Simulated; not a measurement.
# As_S-Pd_Ga (−1) in a 40-atom cell of Ga2S3 (Cc), part 2 of 2

One charge state (−1) of a complex in Ga2S3 (Cc), run in a cell of 40 host atoms with 1 S and 1 Ga taken out and 1 As and 1 Pd put in.

Plane-wave PAW DFT, LDA; relaxation and single points of a defect supercell at fixed charge in a uniform background.

So far: The starting structure; Relaxation, LDA.

## Step 2: Relaxation, LDA (continued)

Level of this step: plane-wave PAW DFT, LDA; relaxation of all atoms of a defect supercell at fixed charge in a uniform background.

Relaxation path:

```csv
step,energy less that of the first step (eV),largest force component (eV/Å)
1,0.0000,1.6278
2,-1.7812,0.6865
3,-2.2081,0.3291
4,-2.3147,0.2141
5,-2.3636,0.2228
6,-2.3845,0.0724
7,-2.3099,0.2893
8,-2.3908,0.0229
9,-2.3914,0.0203
10,-2.3918,0.0064
```

Relaxation step 7 was tried and not accepted.

The atoms that moved most (Å, from the sites as typed, ahead of the random displacement, the mean shift of all atoms taken out):

| atom | dx | dy | dz | length |
| --- | --- | --- | --- | --- |
| As36 | 0.507 | -0.222 | -0.406 | 0.687 |
| S38 | -0.335 | 0.164 | 0.327 | 0.496 |
| Ga2 | -0.207 | 0.174 | -0.020 | 0.271 |
| S28 | -0.217 | 0.125 | -0.098 | 0.269 |
| S39 | 0.121 | 0.012 | -0.203 | 0.237 |
| Ga10 | -0.079 | 0.143 | 0.114 | 0.200 |
| S30 | 0.168 | 0.078 | -0.023 | 0.187 |
| S32 | -0.031 | 0.017 | 0.175 | 0.179 |

The relaxed structure:

```xyz
40
Lattice="-3.5567 6.2935 5.9533 7.3733 0.0000 5.9176 10.9300 6.2935 -0.0358" Properties=species:S:1:pos:R:3 pbc="T T T"
Ga    1.8021    3.6030    2.2602
Ga    7.1472    6.9112    2.2182
Ga    3.8465    6.7369    8.1688
Ga    9.3598    9.8842    8.1377
Ga   11.0389    2.7200    5.1798
Ga   16.5513    5.7806    5.2424
Ga    5.6769    5.8101    5.1625
Ga   11.0350    9.1356    5.2121
Ga    3.7013    0.6585    2.2098
Ga    9.0412    3.9093    2.2990
Ga    5.4268    3.6956    8.1320
Ga   11.0141    6.9017    8.0955
Ga    7.2778    2.4691    5.2308
Ga   12.9030    5.6762    5.1620
Ga    1.9480    5.7604    5.1410
Pd    7.2128    8.7893    5.0629
S    -0.0900    2.5361    2.9540
S     5.3700    5.6141    2.8564
S     1.9253    5.7261    8.8987
S     7.3285    8.9793    8.8669
S     9.0907    3.7089    5.8851
S    14.6586    6.9237    5.8538
S     3.7668    6.9329    5.8734
S     9.0964    9.9534    5.9318
S     7.2313    2.6165    2.9444
S    12.7887    5.7812    2.8894
S     9.0805    5.8388    8.7560
S    14.3737    9.0723    8.6923
S     5.3786    3.5593    5.8342
S    11.0725    6.8920    5.8082
S     0.0345    6.8124    5.8661
S     5.4086    9.9778    6.0248
S     7.4437    0.4498    6.0504
S    12.7836    3.6866    6.0681
S     1.9715    3.7490    5.9727
As    7.8870    6.6105    5.6084
S     3.6077    2.6659    3.0808
S     8.8238    5.9456    3.3650
S     5.7226    5.7938    8.7882
S    11.0536    8.8533    9.0902
```

The largest force component ends at 0.0064 eV/Å, within the tolerance of 0.02 eV/Å. The energy fell by 2.39 eV, counted from the randomly displaced start.

Neighbours of the ideal centre at the end:

| atom | distance (Å) |
| --- | --- |
| Pd16 | 1.083 |
| As36 | 1.352 |
| Ga7 | 2.655 |
| S24 | 2.772 |
| S32 | 2.908 |
| S28 | 3.078 |
| S38 | 3.274 |
| S20 | 3.480 |
| Ga2 | 3.491 |

## Step 3: Single point on the relaxed structure

Defect states can disperse in a cell of this size, so the energy is taken again at a 2×2×2 shifted mesh, on the relaxed structure. This run also reports how far each state near the gap is spread, and the spin density at the nuclei.

The sampling is now a 2×2×2 shifted mesh.

Contents of qm1_M1.point/input.yaml:

```yaml
crystal:
  checkpoint: "../qm1_M1.relax.run"
  host: checkpoint
total_charge: -1
basis:
  ecutwfc: 420
  xc_grid: 2
hamiltonian:
  xc: lda
kpoints:
  mp_grid: { grid: [2, 2, 2], shift: [0.5, 0.5, 0.5] }
magnetization:
  spin_polarized: true
  initial_magnetization: 1
  spin_locking: { lock_magnetization: hard }
scf:
  occupations: { method: fermi_dirac, width: 0.01 }
  max_iter: 60
output:
  forces: true
  eigenvalues: true
  charged_corrections:
    epsilon: [[6.45, 0.0, -0.06], [0.0, 6.55, 0.0], [-0.06, 0.0, 6.7]]
    static_epsilon: [[9.5, 0.0, -1.74], [0.0, 9.36, 0.0], [-1.74, 0.0, 12.67]]
    defect_position: [0.605688, 0.336984, 0.640675]
  eigenstates: { localisation: true }
  populations: true
  efg: {}
checkpoint:
  write: "../qm1_M1.point.run"
  compress: false
  write_wavefunctions: false
  write_every: 100000
```

Command:

```bash
$ dft run input.yaml --threads 4 --pin off --max-ram 6594MiB --backend cpu --events-out ev --progress --plain --runs-dir out
```

Numbers of over 12 decimals in the logs are rounded to 6 here.

The log of the run:

```text
[...]
crystal.checkpoint: the structure is that of <dir>, a `relax` run, at its step 10: its result, under lda at a charge of -1 e; 40 atoms read, 1 with a starting moment; this run starts in the magnetic order that was found there; [...]
Pd: output.efg is read without spin–orbit coupling, which moves field gradients at and beside such atoms by some per cent and up to a factor of two; PAW files take it under magnetization.noncollinear and magnetization.spin_orbit
[...]
Crystal: 40 atoms, lattice volume = 817.433 Å³
Basis set: ecut = 420 eV, 15993 PW (Γ), exchange–correlation on 128×128×180 points (8 copies of the dense FFT grid, shifted against one another)
Bands: 224, of which v1, the nominal top of the filled ones, is band 184 counted from 1 (183 counted from 0)
Symmetry: 1 space group operations
[...]
k-points: 4 of 8 (time reversal used)
[...]
Starting moments: Σ|m| = 1 μB on 1 of 40 sites
[...]
SCF iter   1: F=—  HF=-87270.388103 eV  |F-HF|=—  |Δ(HF+E_count)|=         —  Δρ=8.41e-2 (↑8.41e-2 ↓6.70e-2)  dr2=5.40e2  dr2_m=6.04e-1  M=1.000 μB ∫|m|=1.048 μB  β_m=0.30  ethr=3.10e-3  ⟨swp⟩=5.5  Hψ=6514  notcnv=0  defer=87
[...]
spin=Collinear: Kerker preconditioning applied to the charge; magnetization (m = ρ↑ − ρ↓) channel mixes plain (no charge-response kernel on spin).
SCF iter   2: F=—  HF=-87244.648526 eV  |F-HF|=—  |Δ(HF+E_count)|=    2.57e1  Δρ=3.13e-2 (↑2.19e-2 ↓3.13e-2)  dr2=2.74e1  dr2_m=2.93e-1  M=1.000 μB ∫|m|=1.013 μB  β_m=0.28  ethr=3.10e-3  ⟨swp⟩=3.6  Hψ=4626  notcnv=0  defer=241
[...]
SCF iter  13: F=-87238.916277 eV  HF=-87238.916277 eV  |F-HF|=9.80e-8  |Δ(HF+E_count)|=   1.39e-7  Δρ=1.43e-6 (↑1.32e-6 ↓1.43e-6)  dr2=8.55e-8  dr2_m=1.34e-10  M=1.000 μB ∫|m|=1.039 μB  ethr=2.72e-11  ⟨swp⟩=13.1  Hψ=9963  notcnv=0
SCF 1 converged in 13 iterations: F = -87238.916277 eV  dr2 = 8.55e-8
[...]
SCF converged after 13 iterations
[...]
Magnetization: 1.0000 μB (184.0000 up, 183.0000 down)
Absolute magnetization: 1.0339 μB (∫|ρ↑−ρ↓|, with the PAW one-centre terms)
[...]
Per-site moments (μB) at R_I (Å): [(6.566770647159828e-5, 0.904815), (0.0032299, 0.922551), (0.000326139, 0.903062), [... 37 left out ...]
Free energy (F): -87238.916277 eV
[...]
Internal energy: -87238.916277 eV  (E = F + TS)
E sigma→0 (E₀):  -87238.916277 eV
Fermi energy:    7.349497 (↑ 7.624244, ↓ 7.136987) eV
[...]
--- Forces (eV/Å), atoms counted from 1 ---
  atom   1  Ga     0.01555488    -0.00645343     0.01006740
  atom   2  Ga    -0.00485739     0.07116997    -0.00027929
  [... 4 atoms left out ...]
  atom   7  Ga    -0.04933513    -0.07594306     0.05462864
  [... 8 atoms left out ...]
  atom  16  Pd     0.06881830    -0.12347464     0.34384174
  [... 3 atoms left out ...]
  atom  20  S      0.03892621    -0.05032718     0.01191028
  [... 2 atoms left out ...]
  atom  23  S      0.01179344     0.04315510    -0.02443939
  atom  24  S      0.10097713     0.11393355     0.02132690
  [... 3 atoms left out ...]
  atom  28  S      0.00834248     0.00668848    -0.21040516
  [... 3 atoms left out ...]
  atom  32  S     -0.20954786     0.07785971    -0.08370803
  [... 3 atoms left out ...]
  atom  36  As     0.12450653     0.01356095    -0.16180590
  [... 1 atom left out ...]
  atom  38  S      0.14556737    -0.06629439     0.00852141
  [... 2 atoms left out ...]
  max |Σ_I F_I| component: 2.29e-5 eV/Å
--- PAW observables at the nuclei: V_zz in 10²¹ V/m², potentials from the cell's mean, atoms counted from 1 ---
  [... 2 lines on atoms farther from the defect left out ...]
  atom   2  Ga V_zz =    -3.595655   η = 0.7526   by run symmetry: allowed
            electrostatic potential = -4129.254010 V   contact ρ = 186462.290978 e/Å³   contact ρ_s (e/Å³): all electrons +0.490602, valence +0.482149
  [... 8 lines on atoms farther from the defect left out ...]
  atom   7  Ga V_zz =    -7.498308   η = 0.2565   by run symmetry: allowed
[...]
atom  16  Pd V_zz =   +11.537462   η = 0.1610   by run symmetry: allowed
[...]
atom  20  S  V_zz =    -9.290511   η = 0.1651   by run symmetry: allowed
[...]
atom  23  S  V_zz =   -10.428269   η = 0.0811   by run symmetry: allowed
[...]
atom  24  S  V_zz =    -9.373258   η = 0.5401   by run symmetry: allowed
[...]
atom  28  S  V_zz =    -7.954559   η = 0.9863   by run symmetry: allowed
[...]
atom  32  S  V_zz =   -12.375148   η = 0.4829   by run symmetry: allowed
[...]
atom  36  As V_zz =   +36.884551   η = 0.3509   by run symmetry: allowed
[...]
atom  38  S  V_zz =   -11.677470   η = 0.6880   by run symmetry: allowed
[...]
F Makov-Payne    = n/a  (the rows are of the electrons' constant alone; dft place-levels tells what screens the charge)
[...]
--- Band table (eV; the first three rows and the last of 8) ---
[...]
[... further k-points left out ...]
--- Löwdin populations: 40 sites ---
  site symbol       q [e]    m [muB]
     0     Ga     12.7604     0.0008
     1     Ga     12.7873     0.0075
  [... 4 atoms left out ...]
     6     Ga     12.9032     0.0294
  [... 8 atoms left out ...]
    15     Pd     17.2234     0.2219
  [... 3 atoms left out ...]
    19      S      6.0912     0.0036
  [... 2 atoms left out ...]
    22      S      6.0567     0.0048
    23      S      6.2338     0.1039
  [... 3 atoms left out ...]
    27      S      6.2198     0.0565
  [... 3 atoms left out ...]
    31      S      6.2488     0.0073
  [... 3 atoms left out ...]
    35     As     15.0589     0.3719
  [... 1 atom left out ...]
    37      S      6.0983    -0.0003
  [... 2 atoms left out ...]
  spilling = 0.005157 (of n_electrons = 367.000000)
```

Run time: 1.9 min. Hardware: 4 threads of Arm Neoverse V2, shared host; peak memory 3.8 GiB.

The column dr2 measures how far the density is from self-consistency, as an energy; F and HF (Harris–Foulkes) agree once it is small.

Under LDA at a 2×2×2 shifted mesh the largest force component on this structure is 0.34 eV/Å, so it isn't at rest in these settings.

From eigenstates.tsv, first k-point; energies on the run's zero. The participation number counts the atoms that a state is spread over, of 40; bands count from 0.

| spin | band | energy (eV) | occupation | participation | largest share on | share |
| --- | --- | --- | --- | --- | --- | --- |
| down | 177 | 5.710 | 1.00 | 7.0 | S33 | 0.31 |
| down | 178 | 5.811 | 1.00 | 13.6 | S40 | 0.15 |
| down | 179 | 5.964 | 1.00 | 9.8 | Pd16 | 0.26 |
| down | 180 | 6.040 | 1.00 | 10.3 | S37 | 0.19 |
| down | 181 | 6.230 | 1.00 | 6.5 | Pd16 | 0.35 |
| down | 182 | 6.845 | 1.00 | 5.8 | Pd16 | 0.37 |
| down | 183 | 7.476 | 0.00 | 6.4 | Pd16 | 0.29 |
| down | 184 | 8.047 | 0.00 | 6.9 | As36 | 0.31 |
| down | 185 | 8.691 | 0.00 | 30.8 | Ga1 | 0.06 |
| down | 186 | 8.854 | 0.00 | 32.7 | Ga7 | 0.06 |
| down | 187 | 8.873 | 0.00 | 28.4 | Ga3 | 0.08 |
| up | 178 | 5.791 | 1.00 | 13.3 | S40 | 0.15 |
| up | 179 | 5.906 | 1.00 | 10.4 | Pd16 | 0.25 |
| up | 180 | 6.022 | 1.00 | 10.1 | S37 | 0.18 |
| up | 181 | 6.165 | 1.00 | 7.8 | Pd16 | 0.31 |
| up | 182 | 6.757 | 1.00 | 6.1 | Pd16 | 0.36 |
| up | 183 | 7.254 | 1.00 | 6.3 | Pd16 | 0.28 |
| up | 184 | 7.978 | 0.00 | 6.6 | As36 | 0.32 |
| up | 185 | 8.679 | 0.00 | 31.0 | Ga1 | 0.06 |
| up | 186 | 8.836 | 0.00 | 31.3 | Ga7 | 0.06 |
| up | 187 | 8.863 | 0.00 | 26.3 | Ga3 | 0.08 |
| up | 188 | 8.948 | 0.00 | 32.2 | Ga13 | 0.07 |

Under LDA at the first k-point of a 2×2×2 shifted mesh, the highest filled state is spin up, spread over 6 of 40 atoms, and the lowest empty one, 0.22 eV above it, is spin down, spread over 6 of 40 atoms.

Valence electrons by atom (Löwdin), nearest atoms first, with the excess over far atoms of the same element, which can also hold differences between inequivalent host sites (the log counts sites from 0):

```csv
atom,distance from the centre (Å),electrons,excess
Pd16,1.08,17.223,-
As36,1.35,15.059,-
Ga7,2.66,12.903,0.126
S24,2.77,6.234,0.117
S32,2.91,6.249,0.132
S28,3.08,6.220,0.103
S38,3.27,6.098,-0.019
S20,3.48,6.091,-0.026
```

The largest moments in the atoms' spheres: Pd16 0.21, As36 0.13, S24 0.06, S28 0.03, S21 0.02, S29 0.02 μB.

Isotropic hyperfine couplings from the contact spin densities (Fermi contact term with core polarisation, no dipolar part), the largest:

```csv
atom,isotope,distance from the centre (Å),contact spin density (e/Å³),A (MHz)
Ga6,69Ga,4.57,0.547,87.2
Ga2,69Ga,3.49,0.491,78.2
Ga5,69Ga,5.68,0.460,73.3
Ga7,69Ga,2.66,-0.329,-52.4
Pd16,105Pd,1.08,1.52,-46.2
Ga15,69Ga,5.79,0.206,32.8
Ga10,69Ga,4.02,0.200,31.9
S21,33S,4.50,0.513,26.1
Ga11,69Ga,4.34,0.0920,14.7
Ga13,69Ga,5.39,0.0753,12.0
```

From the caveats of place-levels on the LDA run of this state at a 2×2×2 shifted mesh, each cut to its opening words:

- charge −1 (1 μB): how wide its charge is, is not read beside other atoms or cores, and a band state would take no correction
- charge −1 (1 μB): the host's ions (past the first shell or, of a walk that freed a part, those that it held) aren't shown at rest: they stand up to 0.471 Å off their sites, 2.14 [...]
- charge −1 (1 μB): its displacements don't fall off away from the defect: farther atoms stand 0.074 Å off the host's places
- charge −1 (1 μB): it set out from the moments of a save, which an earlier run chose

## Step 4: Results

- charge: −1
- total moment: 1.00 μB, locked in the input
- energy gained in the first finished relaxation of this state as set up: 2.39 eV, from the randomly displaced start
- largest displacement from the ideal sites: 0.69 Å
- atoms nearest to the centre: Pd 1.08, As 1.35, Ga 2.66, S 2.77, S 2.91, S 3.08 Å
- correction by place-levels, image charge and alignment (LDA): -0.09 eV
- highest filled state at the first k-point: spin up, spread over 6 of 40 atoms
- lowest empty state at the first k-point: 0.22 eV above it, spin down, spread over 6 of 40 atoms

**Reading.** At charge −1 the cell relaxes by 2.39 eV from its start (a figure that depends in part on that start) in its first finished relaxation; after the last one (LDA) atoms stand up to 0.69 Å from the ideal sites; at the first k-point the highest filled state is spread over 6 of 40 atoms and the lowest empty one lies 0.22 eV above it. place-levels (LDA) holds charge −1 at 1 μB, and puts (0/−1) at 1.16 eV and (−1/−2) at 1.57 eV above the valence top, with a gap of 1.82 eV. The energy fell by 2.392 eV from the randomly displaced start; against the sites as typed, As36 ends farthest off, by 0.69 Å, once the mean shift is taken out. Limits: LDA makes the gap too small and tends to spread out bound carriers; spin–orbit coupling, which can matter with heavy atoms, is left out; force components of up to 0.34 eV/Å remain in a run at the final settings.

[Logs are printed without paths, hosts, clocks, repeated set-up lines and the standing remarks that a program may print on its own settings, such as how far it seeks lower states.]

[Hosts, paths, dates, database ids (printed as entryN), source tags and the programs' standing remarks are cut or masked in the printed files.]

[A defect's name tells the site on which it was built; relaxed atoms can leave that site.]

[For some hosts the program warned that the k-mesh of the response run may be too coarse for force constants and the static dielectric constant; such warnings are not shown here.]
